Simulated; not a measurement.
## Collinear magnetic orders of Mn3Si

Does Mn3Si prefer parallel or opposed moments?

Method: PBE; plane-wave spin-polarised DFT, collinear, default PAW files, self-consistent single point.

Most raw output is cut from this account.

**1. Starting point**

It takes space group Fm-3m (No. 225, cubic). The conventional cell has a = 5.722 Å, b = 5.722 Å, c = 5.722 Å, α = 90.00°, β = 90.00°, γ = 90.00°. Nearest to Mn lie 8 Mn at 2.48 Å and 6 Si at 2.86 Å. Nearest to Mn lie 4 Si at 2.48 Å and 4 Mn at 2.48 Å. Nearest to Si lie 14 Mn at 2.48 to 2.86 Å. Farther neighbours are not listed.

Structure file:

```cif
data_structure
_symmetry_space_group_name_H-M 'Fm-3m'
_symmetry_Int_Tables_number 225
_cell_length_a 5.7220
_cell_length_b 5.7220
_cell_length_c 5.7220
_cell_angle_alpha 90.000
_cell_angle_beta 90.000
_cell_angle_gamma 90.000
_cell_volume 187.35
loop_
_atom_site_label
_atom_site_type_symbol
_atom_site_symmetry_multiplicity
_atom_site_Wyckoff_symbol
_atom_site_fract_x
_atom_site_fract_y
_atom_site_fract_z
_atom_site_occupancy
Mn1 Mn 4 b 0.50000 0.00000 0.00000 1
Mn2 Mn 8 c 0.25000 0.75000 0.75000 1
Si1 Si 4 a 0.00000 0.00000 0.00000 1
```

**2. Run 1 (ferro +++)**

The first start has every moment pointing the same way.

input.yaml

```yaml
crystal:
  lattice:
    - [0.0, 2.861, 2.861]
    - [2.861, 0.0, 2.861]
    - [2.861, 2.861, 0.0]
  atoms:
    - { symbol: Mn, position: [0.5, 0.5, 0.5], spin: 3.5 }
    - { symbol: Mn, position: [0.25, 0.25, 0.25], spin: 3.5 }
    - { symbol: Mn, position: [0.75, 0.75, 0.75], spin: 3.5 }
    - { symbol: Si, position: [0.0, 0.0, 0.0] }
magnetization:
  spin_polarized: true
kpoints:
  mp_grid: { grid: [10, 10, 10] }
hamiltonian:
  xc: pbe
scf:
  occupations: { method: fermi_dirac, width: 0.1 }
  lower_state_search: "off"
checkpoint:
  write: ground.run
  compress: false
  write_wavefunctions: false
  write_every: 100000
```

Run with:

```bash
dft run input.yaml --threads 2 --pin off --max-ram 5120MiB --backend cpu --events-out ev --progress --plain --runs-dir out
```

The job ended after 7.4 s (2 threads of Arm Neoverse V2, shared host; peak memory 0.38 GiB).

Site moment by atom:

```
atom  site moment (μB)
 Mn1              2.56
 Mn2             -0.80
 Mn3             -0.80
 Si4              0.04
```

The run ends ferrimagnetic, with moments up to 2.56 μB; some typed moments turned over.

**3. Run 2 (ferri +−−)**

Now an order with opposed moments, at the same cutoff and smearing.

input.yaml, the sections that differ from step 2:

```yaml
crystal:
  lattice:
    - [0.0, 2.861, 2.861]
    - [2.861, 0.0, 2.861]
    - [2.861, 2.861, 0.0]
  atoms:
    - { symbol: Mn, position: [0.5, 0.5, 0.5], spin: 3.5 }
    - { symbol: Mn, position: [0.25, 0.25, 0.25], spin: -3.5 }
    - { symbol: Mn, position: [0.75, 0.75, 0.75], spin: -3.5 }
    - { symbol: Si, position: [0.0, 0.0, 0.0] }
# magnetization, kpoints, hamiltonian, scf, checkpoint: as in step 2
```

Wall time 5.3 s (2 threads); peak memory 0.4 GiB.

Site moment by atom:

```
atom  site moment (μB)
 Mn1              2.56
 Mn2             -0.80
 Mn3             -0.80
 Si4              0.04
```

The run ends ferrimagnetic, with moments up to 2.56 μB.

**4. Start 3: antiferro q=(0,0,1/2) +−+−−+**

Wavevectors q are in fractions of the reciprocal vectors of the first cell as typed.

This order needs a doubled cell of 8 atoms.

input.yaml, the sections that differ from step 3:

```yaml
crystal:
  lattice:
    - [0.0, 2.861, 2.861]
    - [2.861, 0.0, 2.861]
    - [5.722, 5.722, 0.0]
  atoms:
    - { symbol: Mn, position: [0.5, 0.5, 0.25], spin: 3.5 }
    - { symbol: Mn, position: [0.5, 0.5, 0.75], spin: -3.5 }
    - { symbol: Mn, position: [0.25, 0.25, 0.125], spin: 3.5 }
    - { symbol: Mn, position: [0.25, 0.25, 0.625], spin: -3.5 }
    - { symbol: Mn, position: [0.75, 0.75, 0.375], spin: -3.5 }
    - { symbol: Mn, position: [0.75, 0.75, 0.875], spin: 3.5 }
    - { symbol: Si, position: [0.0, 0.0, 0.0] }
    - { symbol: Si, position: [0.0, 0.0, 0.5] }
kpoints:
  mp_grid: { grid: [10, 10, 5] }
# magnetization, hamiltonian, scf, checkpoint: as in step 3
```

It took 35 s on 2 threads; peak memory 0.67 GiB.

Site moment by atom:

```
atom  site moment (μB)
 Mn1              2.28
 Mn2             -2.28
 Mn3             -0.52
 Mn4              0.52
 Mn5             -0.52
 Mn6              0.52
 Si7              0.00
 Si8              0.00
```

The run ends antiferromagnetic, with moments up to 2.28 μB; some typed moments turned over, 7.34 meV an atom above the first run in free energy.

**5. Order 4, typed as antiferro q=(0,0,1/2) +−−+−+**

A self-consistent run from these starting moments shows which magnetic state they lead to.

The cell is doubled to 8 atoms to hold this order.

input.yaml: that of step 4 with these lines changed.

```diff
@@ -8,4 +8,4 @@
     - { symbol: Mn, position: [0.5, 0.5, 0.75], spin: -3.5 }
-    - { symbol: Mn, position: [0.25, 0.25, 0.125], spin: 3.5 }
-    - { symbol: Mn, position: [0.25, 0.25, 0.625], spin: -3.5 }
+    - { symbol: Mn, position: [0.25, 0.25, 0.125], spin: -3.5 }
+    - { symbol: Mn, position: [0.25, 0.25, 0.625], spin: 3.5 }
     - { symbol: Mn, position: [0.75, 0.75, 0.375], spin: -3.5 }
```

The job ended after 14 s (2 threads; peak memory 0.72 GiB).

The run ends antiferromagnetic, with moments up to 2.28 μB, 7.34 meV an atom above the first run in free energy.

**6. Run 5 (antiferro q=(0,0,1/2) +−+−+−)**

The density is converged from the given moments; the state reached depends on that start.

This order needs a doubled cell of 8 atoms.

input.yaml, the sections that differ from step 5:

```yaml
crystal:
  lattice:
    - [0.0, 2.861, 2.861]
    - [2.861, 0.0, 2.861]
    - [5.722, 5.722, 0.0]
  atoms:
    - { symbol: Mn, position: [0.5, 0.5, 0.25], spin: 3.5 }
    - { symbol: Mn, position: [0.5, 0.5, 0.75], spin: -3.5 }
    - { symbol: Mn, position: [0.25, 0.25, 0.125], spin: 3.5 }
    - { symbol: Mn, position: [0.25, 0.25, 0.625], spin: -3.5 }
    - { symbol: Mn, position: [0.75, 0.75, 0.375], spin: 3.5 }
    - { symbol: Mn, position: [0.75, 0.75, 0.875], spin: -3.5 }
    - { symbol: Si, position: [0.0, 0.0, 0.0] }
    - { symbol: Si, position: [0.0, 0.0, 0.5] }
# magnetization, kpoints, hamiltonian, scf, checkpoint: as in step 5
```

The job ended after 25 s (2 threads; peak memory 0.73 GiB; 47 s of CPU time).

The run ends antiferromagnetic, with moments up to 2.28 μB; some typed moments turned over, 7.34 meV an atom above the first run in free energy.

**7. The states side by side**

Lowest of the starts tried; no proof of the ground state; «order kept» is no where a typed moment turned over or fell under 0.15 μB. Ranking, by row:

```
                 typed order        final state  order kept  energy over the lowest (meV an atom)  energy (meV a magnetic atom)  largest moment (μB)  net moment (μB a cell)  atoms
                   ferri +--      ferrimagnetic         yes                                     0                             0                2.556                   1.029      4
                   ferro +++      ferrimagnetic          no                                     0                             0                2.556                   1.029      4
antiferro q=(0,0,1/2) +--+-+  antiferromagnetic         yes                                 7.335                          9.78                2.278                       0      8
antiferro q=(0,0,1/2) +-+-+-  antiferromagnetic          no                                 7.335                          9.78                2.278                       0      8
antiferro q=(0,0,1/2) +-+--+  antiferromagnetic          no                                 7.335                          9.78                2.278                       0      8
```

**8. Summary of results**

| Item | Value |
| --- | --- |
| lowest state found | ferrimagnetic (typed ferri +−−) |
| largest site moment in that state | 2.56 μB |
| net moment a cell in that state | 1.03 μB |
| next state | antiferromagnetic, 9.78 meV a magnetic atom higher |

In words: Of the runs that finished, the ferrimagnetic state from the start «ferri +−−» lies lowest, with moments up to 2.56 μB, 9.8 meV a magnetic atom below the next, an antiferromagnetic state. 3 of 5 starts lost or turned typed moments, so their energies belong to the state reached, not the one typed. A coupling run on the lowest state with moments reads a negative rotation (-66 meV a cell at q = (0.00, 0.00, -0.50) of its cell, a point of a coarse mesh), so another order, collinear or not, may lie lower; for orders in the ranking the self-consistent energies outweigh this reading. These are free energies at a smearing of 0.1 eV; extrapolated to zero width the step to the next state is 14.1 meV a magnetic atom.

Caveats: Only free energies at a smearing of 0.1 eV are compared; with states at the Fermi level the differences shift at zero width. Only 2 distinct end states were reached, which is no proof of the ground state: further patterns and wavevectors are not in the ranking. The cell is a database entry; whether it is the phase that this substance takes at low temperature was not checked, so the results belong to this structure alone. The program's own search for lower states was off in the run that this rests on.

[Logs and program files are shortened in this print: banners, set-up blocks, solver, clock and traceback lines can be left out without a mark of their own.]

[Logs are printed without paths, hosts, clocks, repeated set-up lines and the standing remarks that a program may print on its own settings, such as how far it seeks lower states.]

[Hosts, paths, dates, database ids (printed as entryN), source tags and the programs' standing remarks are cut or masked in the printed files.]

[Where a cell is said to come from a database of computed structures, the database is the Materials Project.]
